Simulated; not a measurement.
# From LDA to G0W0: Si3N4 (I-43d)

How far does one-shot GW move the LDA gap of Si3N4 (I-43d)?

Program: an electronic-structure code. Level of theory: LDA, then G0W0 on it, plane waves, PAW. Results are calculated unless marked as measured.

## (1) The structure

Symmetry: I-43d, No. 220, cubic system. The conventional cell has a = 6.475 Å, b = 6.475 Å, c = 6.475 Å, α = 90.00°, β = 90.00°, γ = 90.00°. Nearest to Si lie 4 N at 1.75 Å. N has 3 Si at 1.75 Å nearest. Farther neighbours and most contacts between anions are not listed.

As a file:

```cif
data_structure
_symmetry_space_group_name_H-M 'I-43d'
_symmetry_Int_Tables_number 220
_cell_length_a 6.4747
_cell_length_b 6.4747
_cell_length_c 6.4747
_cell_angle_alpha 90.000
_cell_angle_beta 90.000
_cell_angle_gamma 90.000
_cell_volume 271.43
loop_
_atom_site_label
_atom_site_type_symbol
_atom_site_symmetry_multiplicity
_atom_site_Wyckoff_symbol
_atom_site_fract_x
_atom_site_fract_y
_atom_site_fract_z
_atom_site_occupancy
Si1 Si 12 b 0.37500 0.50000 0.75000 1
N1 N 16 c 0.28140 0.28140 0.28140 1
```

The cell and positions come from the Crystallography Open Database and are kept as given unless a step says otherwise. This is not the form that Si3N4 usually takes at ambient conditions. The default PAW set here is soft_2. Its files were made with PBE.

## (2) Bands along the symmetry lines

Levels along a band path and on the mesh show where this functional puts the band edges.

This step: DFT, LDA, plane waves, PAW.

File input.yaml:

```yaml
crystal:
  lattice:
    - [-3.23735, 3.23735, 3.23735]
    - [3.23735, -3.23735, 3.23735]
    - [3.23735, 3.23735, -3.23735]
  atoms:
    - { symbol: Si, position: [0.25, 0.125, 0.875] }
    - { symbol: Si, position: [0.875, 0.25, 0.125] }
    - { symbol: Si, position: [0.75, 0.375, 0.625] }
    - { symbol: Si, position: [0.625, 0.75, 0.375] }
    - { symbol: Si, position: [0.125, 0.875, 0.25] }
    - { symbol: Si, position: [0.375, 0.625, 0.75] }
    - { symbol: "N", position: [0.5628, 0.5628, 0.5628] }
    - { symbol: "N", position: [0.4372, 0.5, 0.0] }
    - { symbol: "N", position: [0.5, 0.0, 0.9372] }
    - { symbol: "N", position: [0.0, 0.4372, 0.5] }
    - { symbol: "N", position: [0.9372, 0.5, 0.0] }
    - { symbol: "N", position: [0.0628, 0.0628, 0.0628] }
    - { symbol: "N", position: [0.0, 0.9372, 0.5] }
    - { symbol: "N", position: [0.5, 0.0, 0.4372] }
kpoints:
  mp_grid: { grid: [6, 6, 6] }
  band_path:
    path:
      - [[0.0, 0.0, 0.0], [0.5, -0.5, 0.5], [0.0, 0.0, 0.5], [0.0, 0.0, 0.0], [0.25, 0.25, 0.25], [0.5, -0.5, 0.5]]
      - [[0.25, 0.25, 0.25], [0.0, 0.0, 0.5]]
    npoints: 10
hamiltonian:
  xc: lda
scf:
  occupations: { method: fermi_dirac, width: 0.02 }
  n_extra_bands: 8
output:
  eigenvalues: true
  forces: true
  stress: true
  write_density: true
  write_potential: true
  elf: true
  volumetric_format: npy
```

On the command line:

```sh
$ dft run input.yaml --threads 3 --pin off --max-ram 92160MiB --backend cuda --events-out ev --progress --plain --runs-dir out --devices 1 --max-vram 13GiB
```

Numbers of over 12 decimals in the logs are rounded to 6 here.

Log:

```text
scf.n_extra_bands = 8 over 32 filled bands (N_el = 64.0): the run solves 40 bands
GPUs: using 1 of 1 available (devices: 1).
Engine: dft, x86_64-unknown-linux-gnu
Pseudopotentials: kind: paw
Pseudopotential: Si, paw, valence charge 4, recommended cutoff 420 eV (normal), Si.paw
Pseudopotential: N, paw, valence charge 5, recommended cutoff 420 eV (normal), N.paw
Functional definition: SPW92
  exchange = slater_x
  correlation = pw_c
device memory: the entry about to start is reckoned to put 3.1 GiB on a device that reports 68.6 GiB free (of which the cap on the GPU budget leaves the run 13.0 GiB)
GPU FFT provider: cuFFT
GPU libraries: cuBLAS 13.8.2, cuFFT 12.4.0, cuSOLVER 12.3.4
Crystal: 14 atoms, lattice volume = 135.715 Å³
Basis set: ecut = 420 eV, 2659 PW (Γ)
Bands: 40, of which v1, the nominal top of the filled ones, is band 32 counted from 1 (31 counted from 0)
Symmetry: 24 space group operations
Space group: I-43d (ITA 220), of the structure as read, at distance tolerance 5.1e-5 Å
k-points: 16 of 216 (time reversal used)
Non-local potential: Si, projectors of the file, l = 0: 2, l = 1: 2, l = 2: 2
Non-local potential: N, projectors of the file, l = 0: 2, l = 1: 2, l = 2: 1
PAW form: soft (Blöchl's): semilocal exchange-correlation on the pseudo side does not see the compensation charge
PAW frozen core: Si, regenerated for the run's functional, and the local potential with it (the file was generated under x = pbe(κ = 0.804, μ = 0.219515), c = pbe(β = 0.066725))
PAW frozen core: N, regenerated for the run's functional, and the local potential with it (the file was generated under x = pbe(κ = 0.804, μ = 0.219515), c = pbe(β = 0.066725))
PAW one-centre angular grid: Si, 110 points (default); XC on 64 Gauss nodes
PAW one-centre angular grid: N, 110 points (default); XC on 64 Gauss nodes
Initial density: superposition of atomic densities (neutral atoms: chi_scale 0, normalization atom), corrected by the library's trained network
Initial wavefunctions: pseudopotential atomic-orbital guess
GPU buffer pool allocated for 64000 grid points (all kernels)
GPU transforms: local potential and band sums: pruned to the plane-wave sphere, on 40×40×40
Functional: x = slater, c = lda
SCF iter   1: F=—  HF=-6659.555117 eV  |F-HF|=—  |Δ(HF+E_count)|=         —  Δρ=1.09e-2  dr2=1.61e-1  ethr=1.77e-3  ⟨swp⟩=7.9  Hψ=3274  notcnv=0  defer=2
preconditioner: auto → Resta (q_TF=auto, 2.407 Å⁻¹)  ε∞=4.9  [insulator: Δε(μ)=3.792 eV  Ē_g=12.887 eV  σ=0.020 eV  W_gap=1.00  n_scr=42 (ndim 8)  ℏωp=25.5 eV  f_vac=0.000  D(μ)=0.00/eV (n_scr^D=0)  ε∞_Penn≈4.9]
SCF iter   2: F=—  HF=-6659.508889 eV  |F-HF|=—  |Δ(HF+E_count)|=   4.62e-2  Δρ=3.80e-3  dr2=1.05e-2  ethr=2.51e-4  ⟨swp⟩=2.2  Hψ=1252  notcnv=0  defer=34
SCF iter   3: F=—  HF=-6659.505769 eV  |F-HF|=—  |Δ(HF+E_count)|=   3.12e-3  Δρ=1.57e-3  dr2=1.61e-3  ethr=1.64e-5  ⟨swp⟩=2.3  Hψ=1051  notcnv=0  defer=34
SCF iter   4: F=—  HF=-6659.505147 eV  |F-HF|=—  |Δ(HF+E_count)|=   6.22e-4  Δρ=1.03e-4  dr2=9.89e-6  ethr=2.52e-6  ⟨swp⟩=2.0  Hψ=1112  notcnv=0  defer=34
SCF iter   5: F=—  HF=-6659.505063 eV  |F-HF|=—  |Δ(HF+E_count)|=   8.38e-5  Δρ=1.61e-5  dr2=3.12e-7  ethr=1.55e-8  ⟨swp⟩=2.2  Hψ=987  notcnv=0  defer=34
SCF iter   6: F=-6659.505063 eV  HF=-6659.505063 eV  |F-HF|=6.60e-10  |Δ(HF+E_count)|=   2.36e-8  Δρ=2.92e-6  dr2=9.11e-9  ethr=1.56e-10  ⟨swp⟩=15.6  Hψ=4901  notcnv=0
SCF 1 converged in 6 iterations: F = -6659.505063 eV  dr2 = 9.11e-9
  greatest PAW one-centre occupation: 0.780 electrons in one spin orbital (limit 2), on the N atom at site 12 (counted from 0), in its partial waves of l = 0
device memory: the entry about to start is reckoned to put 2.3 GiB on a device that reports 66.4 GiB free (of which the cap on the GPU budget leaves the run 13.0 GiB)
NSCF: frozen V_eff on 62 k-points
SCF converged after 6 iterations
Free energy (F): -6659.505063 eV
Harris-Foulkes:  -6659.505063 eV  (|F-HF|=6.60e-10)
Internal energy: -6659.505063 eV  (E = F + TS)
E sigma→0 (E₀):  -6659.505063 eV
Fermi energy:    11.039978 eV
--- Per-component energies (eV) ---
  E_band       = 123.277426
  E_kinetic    = 1343.326409
  E_local      = -1760.783927  (includes V_loc(G=0)·N_el)
  E_nonlocal   = 525.646880
  E_hartree    = 553.439450
  E_xc         = -817.002816
  E_vxc        = -907.674260  (∫ρ·V_xc dr)
  E_paw        = -3866.975622  (= ΣΔE_a)
  E_vpaw       = -184.119587  (= ΣTr[D̂ρ^β])
  E_aug_tail   = 0.000799  (compensation charges beyond the density's cutoff)
  E_ewald      = -2638.302572
  E_core_change = 1.146337  (= ΣΔE_core)
  E_smearing   = -0.000000  (= −TS)
  E_closure    = -0.000000  (closes the sum)
  Σ components = -6659.505063   (vs F -6659.505063, Δ=0.00e0)
--- Forces (eV/Å), atoms counted from 1 ---
  atom   1  Si    -0.00000000     0.00000000    -0.00000000
  atom   2  Si    -0.00000000    -0.00000000     0.00000000
  atom   3  Si    -0.00000000    -0.00000000    -0.00000000
  atom   4  Si    -0.00000000    -0.00000000    -0.00000000
  atom   5  Si     0.00000000    -0.00000000     0.00000000
  atom   6  Si    -0.00000000    -0.00000000     0.00000000
  atom   7  N      0.02044480     0.02044480     0.02044480
  atom   8  N      0.02044480    -0.02044480    -0.02044480
  atom   9  N     -0.02044480    -0.02044480     0.02044480
  atom  10  N     -0.02044480     0.02044480    -0.02044480
  atom  11  N      0.02044480    -0.02044480    -0.02044480
  atom  12  N      0.02044480     0.02044480     0.02044480
  atom  13  N     -0.02044480     0.02044480    -0.02044480
  atom  14  N     -0.02044480    -0.02044480     0.02044480
  max |Σ_I F_I| component: 5.20e-17 eV/Å
--- Stress (GPa, compression-positive) ---
       -7.653831      -0.000000       0.000000
        0.000000      -7.653831      -0.000000
       -0.000000       0.000000      -7.653831
  P = ⅓ Tr σ = -7.6538 GPa (-76.538 kbar)
--- Band table (eV; the first three rows and the last of 16) ---
  k-point 0: bands = [... 28 lower, 8.8931, 8.8931, 8.8931, 8.9929, 13.5130, 13.5130, 13.6165, 13.6165, ... 4 higher]
  k-point 1: bands = [... 28 lower, 8.5280, 8.7224, 8.9267, 8.9453, 13.0543, 13.2103, 13.8247, 14.0987, ... 4 higher]
  k-point 2: bands = [... 28 lower, 7.7138, 8.2381, 9.0007, 9.0061, 13.3793, 13.4449, 14.3459, 14.8257, ... 4 higher]
  k-point 15: bands = [... 28 lower, 7.1239, 7.1239, 7.8368, 7.8368, 14.2965, 14.2965, 14.2965, 14.2965, ... 4 higher]
```

It took 13 s on 1 × NVIDIA H100 80GB HBM3 (shared by 6 runs) with 3 threads of AMD EPYC 7R13 (Zen 3), shared host; peak memory 0.94 GiB; 5.9 s of CPU time.

In the SCF lines HF is the Harris–Foulkes energy and dr2 the Hartree energy of the density residual, in eV; the loop may stop once dr2 is under the threshold and the program's other checks hold. Hψ counts applications of the Hamiltonian.

This step gave:

```yaml
pressure: -7.654 GPa
filled_bands: 32
gap: 3.918 eV
valence_top_at: k = (0.000, 0.333, 0.333)
conduction_bottom_at: k = (0.150, -0.150, 0.150)
least_direct_gap: 4.095 eV
```

Over mesh and path the gap is 3.918 eV, from k = (0.000, 0.333, 0.333) to k = (0.150, -0.150, 0.150). The least direct gap found is 4.095 eV, at k = (0.000, 0.000, 0.200). On the 6×6×6 mesh alone the same run gives 3.930 eV, so that mesh misses an edge of LDA: 3.930 − 3.918 = +0.012 eV. The pressure in this cell is -8 GPa; the cell is kept.

Electronic bands along the path, in eV, zero at the top of the highest nominally filled band:

```csv
point,band 29,band 30,band 31,band 32,band 33,band 34,band 35,band 36
Γ,-0.17,-0.17,-0.17,-0.07,4.45,4.45,4.56,4.56
halfway,-1.14,-0.86,-0.43,-0.43,3.93,4.20,5.57,5.57
H,-1.93,-1.93,-1.22,-1.22,5.24,5.24,5.24,5.24
halfway,-1.46,-1.46,-0.54,-0.54,4.60,4.60,5.79,5.79
N,-1.30,-1.30,-0.02,-0.02,4.80,4.80,5.84,5.84
halfway,-0.91,-0.57,-0.10,-0.09,4.06,4.19,5.00,5.39
Γ,-0.17,-0.17,-0.17,-0.07,4.45,4.45,4.56,4.56
halfway,-1.34,-0.35,-0.17,-0.17,4.29,4.29,5.62,5.62
P,-0.56,-0.56,-0.56,-0.56,5.59,5.59,6.45,6.45
halfway,-1.17,-1.17,-0.87,-0.14,4.77,4.77,5.76,6.34
H,-1.93,-1.93,-1.22,-1.22,5.24,5.24,5.24,5.24
jump to P,-0.56,-0.56,-0.56,-0.56,5.59,5.59,6.45,6.45
halfway,-1.07,-1.07,-0.16,-0.16,5.08,5.08,6.21,6.21
N,-1.30,-1.30,-0.02,-0.02,4.80,4.80,5.84,5.84
```

Valence density in the ac plane of the conventional cell at fractional y = 0.000, with atoms of Si within 0.2 Å of it. It is the smooth field of the valence electrons, not physical close to the nuclei.

Ten even steps from '_' (0.1 e/Å³) to '@' (3.6 e/Å³), each cell a mean:
```
++==::..__..::##@@%%--____________--
....________..==**++::..__________..
______________..::::..______________
__________________..________________
____________________________________
________________......______________
____________..::==--::..____________
--::..____..::++%%##--..__________..
%%##--..__..::**@@%%--__________..==
@@%%==..____..--++==..__________..**
**++::..______......____________..==
::..____________________________..::
..________________________________..
____________________________________
....______________________________..
==--..__________________________..--
%%##--..____..::--::..__________..++
@@%%==..__..::++%%**::__________..++
```
Columns run along a (6.5 Å), rows up along c (6.5 Å), edges of the conventional cell, whose origin can differ from the input's. Atoms in or near the plane, at fractional coordinates: Si at (0.88, 0.25), Si at (0.62, 0.75).

Electrostatic potential energy in the ac plane of the conventional cell at fractional y = 0.000, with atoms of Si within 0.2 Å of it. With pseudopotentials it is smooth inside the atoms' cores, unlike the true potential.

Values in eV, 10 rows by 16 columns, each cell a mean:
```
 -9  -4   5   1  -1   3 -17 -43 -31   1   8   9  11  13  13   5
 12  12  11   9  10  11   9   3  -7 -25 -31 -15   5  11  13  13
 12  12  12  12  12  13  12   6 -20 -48 -52 -35   0  10  13  13
 12  11  10   8   8  10   5  -5  -8 -14 -18  -6   7  12  13  13
-24 -16   2  -2  -4   2 -22 -49 -35   1  10  11  12  13  12  -2
-44 -31   0   1  -1   4   1  -9  -1  11  13  12  10   8   6 -16
  0   7  11  10   9  10  11  12  13  13  12   8  -5 -26 -30 -15
  0  10  13  12  12  12  12  12  13  13  12   6 -20 -49 -52 -35
 -7   1   9   8   7   9  11  11  12  13  13  10   0 -14 -17  -9
-49 -37  -2  -1  -4   2  -7 -24 -13   9  13  12  11  10   8 -18
```
Columns run along a (6.5 Å; values clipped at the 3rd and 97th percentile), rows up along c (6.5 Å), edges of the conventional cell, whose origin can differ from the input's. Atoms in or near the plane, at fractional coordinates: Si at (0.88, 0.25), Si at (0.62, 0.75).

(Continued in part 2 of 2.)

[Paths, hosts, dates, memory and timing lines, banners, echoed tables and standing remarks are left out of the program output.]

[Logs are printed without paths, hosts, clocks, repeated set-up lines and the standing remarks that a program may print on its own settings, such as how far it seeks lower states.]

[Runs of the session that timed out or met a known fault of the program may be left out.]

[Cells called generated may have been cut or substituted from an entry of the Crystallography Open Database or the Materials Project.]

[Hosts, paths, dates, database ids (printed as entryN), source tags and the programs' standing remarks are cut or masked in the printed files.]

[Where an RPA ε∞ is given, it is that of the G0W0 mesh and is not shown converged in it. Names of k-points follow the symmetry that the program found, which can be lower than the space group named. Band edges on a path are those of the sampled points; other points can move an edge, and change direct to indirect where valleys lie close.]

[Hybrid gaps are those of their k-mesh and are not shown converged in it.]
